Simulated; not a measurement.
# MgF2 (P4_2/mnm):Be_Mg, thermodynamic levels from a 72-atom cell

Wanted: the transition levels of a substitutional impurity in MgF2 (P4_2/mnm), from a cell of 72 host atoms with 1 Mg taken out and 1 Be put in.

Main program and level: unnamed code; place-levels on PBEsol runs: charge-transition levels and formation energies with image-charge correction and potential alignment at the atomic sites; PAW set soft_1.

## 1. Starting point

The cell holds 72 atoms: 23 Mg, 48 F and 1 Be. Cell: a = 9.279 Å, b = 9.279 Å, c = 9.191 Å, α = 90.0°, β = 90.0°, γ = 90.0°. It derives from MgF2 (space group P4_2/mnm). Nearest the centre at fractional (0.500, 0.500, 0.667): Be68 at 0.00 Å, F15 at 1.99 Å, F71 at 1.99 Å, F28 at 2.00 Å, F54 at 2.00 Å, F34 at 2.00 Å, F48 at 2.00 Å, Mg62 at 3.06 Å.

Structure file:

```xyz
72
Lattice="9.2787 0.0000 0.0000 0.0000 9.2787 0.0000 0.0000 0.0000 9.1909" Properties=species:S:1:pos:R:3 pbc="T T T"
Mg    2.3197    2.3197    1.5318
Mg    0.0000    0.0000    0.0000
F     3.2315    3.2315    0.0000
F     3.7276    0.9118    1.5318
F     1.4079    1.4079    0.0000
F     0.9118    3.7276    1.5318
Mg    2.3197    2.3197    4.5955
Mg    0.0000    0.0000    3.0636
F     3.2315    3.2315    3.0636
F     3.7276    0.9118    4.5955
F     1.4079    1.4079    3.0636
F     0.9118    3.7276    4.5955
Mg    2.3197    2.3197    7.6591
Mg    0.0000    0.0000    6.1273
F     3.2315    3.2315    6.1273
F     3.7276    0.9118    7.6591
F     1.4079    1.4079    6.1273
F     0.9118    3.7276    7.6591
Mg    2.3197    6.9591    1.5318
Mg    0.0000    4.6394    0.0000
F     3.2315    7.8709    0.0000
F     3.7276    5.5512    1.5318
F     1.4079    6.0472    0.0000
F     0.9118    8.3669    1.5318
Mg    2.3197    6.9591    4.5955
Mg    0.0000    4.6394    3.0636
F     3.2315    7.8709    3.0636
F     3.7276    5.5512    4.5955
F     1.4079    6.0472    3.0636
F     0.9118    8.3669    4.5955
Mg    2.3197    6.9591    7.6591
Mg    0.0000    4.6394    6.1273
F     3.2315    7.8709    6.1273
F     3.7276    5.5512    7.6591
F     1.4079    6.0472    6.1273
F     0.9118    8.3669    7.6591
Mg    6.9591    2.3197    1.5318
Mg    4.6394    0.0000    0.0000
F     7.8709    3.2315    0.0000
F     8.3669    0.9118    1.5318
F     6.0472    1.4079    0.0000
F     5.5512    3.7276    1.5318
Mg    6.9591    2.3197    4.5955
Mg    4.6394    0.0000    3.0636
F     7.8709    3.2315    3.0636
F     8.3669    0.9118    4.5955
F     6.0472    1.4079    3.0636
F     5.5512    3.7276    4.5955
Mg    6.9591    2.3197    7.6591
Mg    4.6394    0.0000    6.1273
F     7.8709    3.2315    6.1273
F     8.3669    0.9118    7.6591
F     6.0472    1.4079    6.1273
F     5.5512    3.7276    7.6591
Mg    6.9591    6.9591    1.5318
Mg    4.6394    4.6394    0.0000
F     7.8709    7.8709    0.0000
F     8.3669    5.5512    1.5318
F     6.0472    6.0472    0.0000
F     5.5512    8.3669    1.5318
Mg    6.9591    6.9591    4.5955
Mg    4.6394    4.6394    3.0636
F     7.8709    7.8709    3.0636
F     8.3669    5.5512    4.5955
F     6.0472    6.0472    3.0636
F     5.5512    8.3669    4.5955
Mg    6.9591    6.9591    7.6591
Be    4.6394    4.6394    6.1273
F     7.8709    7.8709    6.1273
F     8.3669    5.5512    7.6591
F     6.0472    6.0472    6.1273
F     5.5512    8.3669    7.6591
```

The host's dielectric constants go in as inputs: (2.03, 2.03, 2.06) for the electrons alone, (5.73, 5.73, 4.84) with the ions, from a response run on this crystal (DFPT, PBEsol) at that run's own cell.

The cell's shortest repeat is 9.2 Å.

## 2. What was run first

A transition level is the Fermi level at which two charge states cost the same, so each charge needs its own total energy, at its own relaxed structure.

Random displacements of about 0.05 Å break the site symmetry at the start, so that the relaxation can reach a distorted minimum if there is one. Forces are taken at one point at (¼, ¼, ¼). The cell holds 1 electron more than the neutral one, with a uniform background that keeps it neutral on the whole. The electron count is odd, so at least one spin is unpaired; this run locks the moment at 1 μB.

The sampling was tested on the host first: at the k-points planned (1x1x1 shifted 0.25 0.25 0.25) its energy lies 0.000 eV an atom from the dense-mesh value, under the bound of 0.02 eV set for this test; that bounds the host's error, not the defect's.

One of the inputs; charge, spin and start change from state to state.

Contents of qm1_M1.relax/input.yaml:

```yaml
crystal:
  lattice:
    - [4.63936861, 0.0, 0.0]
    - [0.0, 4.63936861, 0.0]
    - [0.0, 0.0, 3.06364118]
  atoms:
    - { symbol: Mg, position: [0.5, 0.5, 0.5] }
    - { symbol: Mg, position: [0.0, 0.0, 0.0] }
    - { symbol: F, position: [0.69653738, 0.69653738, 0.0] }
    - { symbol: F, position: [0.80346262, 0.19653738, 0.5] }
    - { symbol: F, position: [0.30346262, 0.30346262, 0.0] }
    - { symbol: F, position: [0.19653738, 0.80346262, 0.5] }
  supercell: [2, 2, 3]
  defects: [{ substitution: { at: 67, symbol: Be } }]
total_charge: -1
basis:
  ecutwfc: 420
  xc_grid: 2
hamiltonian:
  xc: pbesol
  pseudopotentials: { kind: paw, paw: { folder: soft_1 }, xc_functional: pbe }
kpoints:
  mp_grid: { grid: [1, 1, 1], shift: [0.25, 0.25, 0.25] }
magnetization:
  spin_polarized: true
  initial_magnetization: 1
  spin_locking: { lock_magnetization: hard }
scf:
  occupations: { method: fixed }
  max_iter: 60
output:
  forces: true
  charged_corrections: { epsilon: [2.03, 2.03, 2.06], static_epsilon: [5.73, 5.73, 4.84] }
relax:
  f_tol: 0.02
  max_steps: 80
  random_displacement: { amplitude: 0.05, seed: 3487 }
checkpoint:
  write: "../qm1_M1.relax.run"
  compress: false
  write_wavefunctions: true
  write_every: 100000
```

The run is started by

```console
> dft run input.yaml --threads 4 --pin off --max-ram 7536MiB --backend cpu --events-out ev --progress --plain --runs-dir out
```

The relaxed structure is kept and the sampling changed to a 2×2×2 shifted mesh.

The run of this state that the levels use, under PBEsol:

Contents of qm1_M1.point/input.yaml:

```yaml
crystal:
  checkpoint: "../qm1_M1.relax.run"
  host: checkpoint
total_charge: -1
basis:
  ecutwfc: 420
  xc_grid: 2
hamiltonian:
  xc: pbesol
  pseudopotentials: { kind: paw, paw: { folder: soft_1 }, xc_functional: pbe }
kpoints:
  mp_grid: { grid: [2, 2, 2], shift: [0.5, 0.5, 0.5] }
magnetization:
  spin_polarized: true
  initial_magnetization: 1
  spin_locking: { lock_magnetization: hard }
scf:
  occupations: { method: fermi_dirac, width: 0.01 }
  max_iter: 60
output:
  forces: true
  eigenvalues: true
  charged_corrections:
    epsilon: [2.03, 2.03, 2.06]
    static_epsilon: [5.73, 5.73, 4.84]
    defect_position: [0.5, 0.5, 0.666667]
  eigenstates: { localisation: true }
  populations: true
  efg: {}
  band_densities: [{ bands: [v1, v1] }, { bands: [c1, c1] }]
  write_density: true
  write_potential: true
  volumetric_format: npy
checkpoint:
  read: "../qm1_M1.relax.run"
  write: "../qm1_M1.point.run"
  compress: false
  write_wavefunctions: false
  write_every: 100000
```

Relaxations under PBEsol at one point at (¼, ¼, ¼); times on 4 threads of Arm Neoverse V2, shared host:

| charge | moment (μB) | occupations | outcome | steps | largest displacement against the far atoms (Å) | time |
| --- | --- | --- | --- | --- | --- | --- |
| −1 | 1 | fixed | converged | 6 | 0.21 | 2 min |
| 0 | 0 | fixed | converged | 5 | 0.20 | 56 s |
| +1 | 1 | fixed | converged | 23 | 0.23 | 11 min |

Single points under PBEsol at a 2×2×2 shifted mesh; times on 4 threads of Arm Neoverse V2, shared host:

| charge | moment (μB) | occupations | outcome | time |
| --- | --- | --- | --- | --- |
| −1 | 1 | fermi-dirac | converged | 2.4 min |
| 0 | 0 | fermi-dirac | converged | 67 s |
| +1 | 1 | fermi-dirac | converged | 2.9 min |

Distances (Å) from Be68 to the nearest atoms after relaxation with PBEsol:

| charge | moment (μB) | 1. | 2. | 3. | 4. | 5. | 6. |
| --- | --- | --- | --- | --- | --- | --- | --- |
| −1 | 1 | F 1.80 | F 1.80 | F 1.81 | F 1.81 | F 1.84 | F 1.85 |
| 0 | 0 | F 1.81 | F 1.81 | F 1.81 | F 1.81 | F 1.81 | F 1.89 |
| +1 | 1 | F 1.68 | F 1.79 | F 1.79 | F 1.79 | F 1.79 | F 2.09 |

## 3. place-levels, PBEsol

A charged cell interacts with its images and the background, and its potential has another zero than the host's. place-levels removes the first by a point-charge model, screened by the static dielectric constant since the ions have relaxed around the charge, and the second by comparing potentials at atoms far from the defect.

The host is a run of the defect-free crystal in the same cutoffs, grids and k-points, so that basis and sampling errors cancel in part in the differences. Its band edges come from a run of the primitive cell that searches the zone for them. The host is run in a cell of 18 atoms on a matching mesh. Chemical potentials are energies per atom of Mg (hcp) and Be (hcp), run with the same functional and cutoff.

Contents of levels.point.yaml:

```yaml
host:
  run: host.point.run
  levels_from: { run: edges.point.run }
states: [qm1_M1.point.run, q0.point.run, qp1_M1.point.run]
geometry_from:
  qm1_M1.point.run: qm1_M1.relax.run
  q0.point.run: q0.relax.run
  qp1_M1.point.run: qp1_M1.relax.run
  host.point.run: host.relax.run
chemical_potentials:
  Mg:
    energy: -1912.054729
    dataset: "<sha256 of the dataset>"
  Be:
    energy: -90.352564
    dataset: "<sha256 of the dataset>"
epsilon: [2.03, 2.03, 2.06]
static_epsilon: [5.73, 5.73, 4.84]
vertical:
  - { from: qm1_M1.point.run, to: qm1_M1.point_neutral.run }
  - { from: qp1_M1.point.run, to: qp1_M1.point_neutral.run }
```

The run is started by

```console
> dft place-levels levels.point.yaml -- --threads 4 --pin off --max-ram 7536MiB
```

Numbers of over 12 decimals in the logs are rounded to 6 here.

The log of the run:

```text
[... repeated set-up lines and file paths are left out, and long positions are rounded to six places ...]
(+1/0) 0.000 eV above the valence edge (-0.295 eV without the band-filling correction), 6.887 eV under the conduction edge
(0/-1) 6.934 eV above the valence edge (+7.646 eV without the band-filling correction), in the conduction band
formation energy of charge +1: +2.105 eV with the Fermi level at the valence edge
formation energy of charge 0: +2.105 eV with the Fermi level at the valence edge
formation energy of charge -1: +9.039 eV with the Fermi level at the valence edge
vertical -1 to 0: no energy, since no alignment is typed
  the change from vertical[0].from (qm1_M1.point.run) to vertical[0].to (qm1_M1.point_neutral.run): by its potential at epsilon [2.03, 2.03, 2.06] it is spread over the cell along a vector, with an rms radius of about 7.2 Å (4.5 4.5 3.3 Å across the planes of [...]
vertical +1 to 0: no energy, since no alignment is typed
  the change from vertical[1].from (qp1_M1.point.run) to vertical[1].to (qp1_M1.point_neutral.run): by its potential at epsilon [2.03, 2.03, 2.06] it stands at 0.605 0.603 0.667, with an rms radius of about 4.4 Å (2.6 2.6 2.3 Å across the planes of the cell's [...]
  edges by pbesol of host.levels_from (edges.point.run), its mesh sampled to repeats of 27.57 Å (the valence edge +0.099 eV and the conduction edge -0.585 eV from those of the host's own run), gap 6.887 eV; the host is sampled to repeats of 26.12 Å
  the defect's cells are sampled to repeats of 26.12 Å, like sampling
  charge +1: -82608.8750 eV with its correction of +0.152 eV, at epsilon [5.73, 5.73, 4.84], aligned at sites: -0.2549 eV, mean over 37 atomic sites at or beyond 4.60 Å from the defect at [0.5000, 0.5000, 0.6667], with +0.000000 for the charge's moments and [...]
  charge 0: +0.000 eV for its dipole among its images, +0.000 omitted
  charge -1: -82597.1140 eV with its correction of +0.377 eV, at epsilon [5.73, 5.73, 4.84], aligned at sites: +0.0299 eV, mean over 37 atomic sites at or beyond 4.60 Å from the defect at [0.5000, 0.5000, 0.6667], with +0.000000 for the charge's moments and [...]
  of states[2] (qp1_M1.point.run): it parts from the run at its places by a charge that spreads by about 2.6 Å along one vector (1.6 Å or more is wide), by its potential at epsilon [2.03, 2.03, 2.06], taken for that of held ions (one typed too small widens [...]
  of states[0] (qm1_M1.point.run): it parts from the run at its places by a charge that spreads by about 4.5 Å along one vector (1.6 Å or more is wide), by its potential at epsilon [2.03, 2.03, 2.06], taken for that of held ions (one typed too small widens [...]
  of vertical[0].from (qm1_M1.point.run): stability_check_not_made; [...]
  of vertical[1].from (qp1_M1.point.run): it parts from the run at its places by a charge that spreads by about 2.6 Å along one vector (1.6 Å or more is wide), by its potential at epsilon [2.03, 2.03, 2.06], taken for that of held ions (one typed too small [...]
```

Elapsed: 0.3 s, on 4 threads of Arm Neoverse V2, shared host.

Levels between the charges placed, in eV above the valence top:

|  | gap (eV) | (+1/0) | (0/−1) |
| --- | --- | --- | --- |
| PBEsol | 6.89 | 0.00 | 6.93 |

Corrections by state:

| charge | moment (μB) | image terms and alignment (eV) | band filling (eV) | ε used | over the lowest of its charge, as the program ranks them, band filling apart (eV) |
| --- | --- | --- | --- | --- | --- |
| +1 | 1.0 | 0.152 | -0.295 | principal values (4.84, 5.73, 5.73) | 0.000 |
| 0 | 0.0 | 0.000 | - | - | 0.000 |
| −1 | 1.0 | 0.377 | -0.712 | principal values (4.84, 5.73, 5.73) | 0.000 |

The charged structures listed were also run neutral, and place-levels reads from each pair, by the potential or the spins, how wide the charge is by which they differ; that can be the carrier of either run.

| charge | rms radius (Å) | spread where it is widest against the cell (Å) | wide from (Å) | reading |
| --- | --- | --- | --- | --- |
| +1 | 4.4 | 2.64 | 1.61 | wide |
| −1 | 7.2 | 4.48 | 1.61 | wide |

The neutral runs of these pairs need not share the spin of the lowest neutral state, and very wide values only mean spread over the cell.

From the program's caveats on the states, each cut to its opening words:

- charge +1 (1 μB): it parts from the run at its places by a charge that spreads by about 2.6 Å along one vector (1.6 Å or more is wide), by its potential at epsilon [2.03, 2.03, [...]
- charge +1 (1 μB): a band-filling correction moves a carrier to the host's band edge, which changes its energy by -0.295 eV
- charge −1 (1 μB): it parts from the run at its places by a charge that spreads by about 4.5 Å along one vector (1.6 Å or more is wide), by its potential at epsilon [2.03, 2.03, [...]
- charge −1 (1 μB): a band-filling correction moves a carrier to the host's band edge, which changes its energy by -0.712 eV
- charge −1 (1 μB): its alignment with the host at atomic sites is doubtful: the mean over the far sites moves by -0.0986 eV from their farther parts to their nearer, more than [...]
- charge −1 (1 μB): flagged: stability check not made

Formation energies (eV), elemental references (Δμ(Mg) = 0.00 eV, Δμ(Be) = 0.00 eV):

| charge | Fermi level at the valence top | at the conduction bottom |
| --- | --- | --- |
| +1 | 2.11 | 8.99 |
| 0 | 2.11 | 2.11 |
| −1 | 9.04 | 2.15 |

## 4. Effect of the sampling

The relaxations' own energies give the levels at their sampling, for comparison.

Contents of levels.relax_mesh.yaml:

```yaml
host:
  run: host.relax.run
  levels_from: { run: edges.relax.run }
states: [qm1_M1.relax.run, q0.relax.run, qp1_M1.relax.run]
chemical_potentials:
  Mg:
    energy: -1912.054729
    dataset: "<sha256 of the dataset>"
  Be:
    energy: -90.352564
    dataset: "<sha256 of the dataset>"
```

The run is started by

```console
> dft place-levels levels.relax_mesh.yaml -- --threads 4 --pin off --max-ram 7536MiB
```

The log of the run:

```text
[...]
formation energy of charge +1: +2.105 eV with the Fermi level at the valence edge
formation energy of charge 0: +2.105 eV with the Fermi level at the valence edge
formation energy of charge -1: +9.039 eV with the Fermi level at the valence edge
  edges by pbesol of host.levels_from (edges.relax.run), its mesh sampled to repeats of 27.57 Å (the valence edge +0.099 eV and the conduction edge -0.585 eV from those of the host's own run), gap 6.887 eV; the host is sampled to repeats of 13.06 Å
[... the lines on each state left out ...]
```

Wall time 0.11 s (4 threads).

Levels between neighbouring charges, in eV above the valence top:

|  | gap (eV) | (+1/0) | (0/−1) |
| --- | --- | --- | --- |
| one point at (¼, ¼, ¼) | 6.89 | 0.00 | 6.93 |
| a 2×2×2 shifted mesh | 6.89 | 0.00 | 6.93 |

Going from one point at (¼, ¼, ¼) to a 2×2×2 shifted mesh moves formation energies against the elements by up to 0.00 eV; band-filling terms, which differ between samplings, are in these energies.

## 5. What came out

```json
{"gap of the host": "6.89 eV (PBEsol)", "level (plus 1/0)": "0.00 eV above the valence top (-0.29 eV above the valence top without the band-filling term)", "level (0/minus 1)": "6.93 eV above the valence top, past the conduction bottom (7.65 eV above the valence top without the band-filling term)", "lowest of the charges placed, just above the valence top (0.02 eV)": "0", "lowest of the charges placed, just below the conduction bottom (0.02 eV)": "0", "lowest formation energy at mid-gap of the charges run, elemental references": "2.11 eV"}
```

What this shows: Of the charges placed (−1, 0 and +1), 0 is the lowest from 0.02 eV above the valence top to 0.02 eV below the conduction bottom, a gap of 6.89 eV. States placed: +1 at 1 μB; 0 at 0 μB; −1 at 1 μB. Other spin states or structures, where not listed, weren't placed. The program finds carriers beyond a band edge of the host and adds a band-filling term at charge −1 (-0.71 eV) and +1 (-0.29 eV); steps to such a charge show no bound level, and a defect level inside a band would be read the same way. Be is taken at its element; compounds, which aren't counted here, bound the chemical potentials and would shift these formation energies. Going from one point at (¼, ¼, ¼) to a 2×2×2 shifted mesh moves formation energies against the elements by up to 0.00 eV; band-filling terms, which differ between samplings, are in these energies. The program doubts the alignment of potentials for at least one state, a sign that the cell is small. Keep in mind: PBEsol makes the gap too small and tends to spread out bound carriers; where a gas molecule sets a chemical potential or the host's formation energy, its binding is uncorrected.

[Logs are printed without paths, hosts, clocks, repeated set-up lines and the standing remarks that a program may print on its own settings, such as how far it seeks lower states.]

[Hosts, paths, dates, database ids (printed as entryN), source tags and the programs' standing remarks are cut or masked in the printed files.]

[Where a table of states has a column of steps, it counts the stored structures, which are thinned; the runs took as many ionic steps or more.]

[A defect's name tells the site on which it was built; relaxed atoms can leave that site.]

[For some hosts the program warned that the k-mesh of the response run may be too coarse for force constants and the static dielectric constant; such warnings are not shown here.]
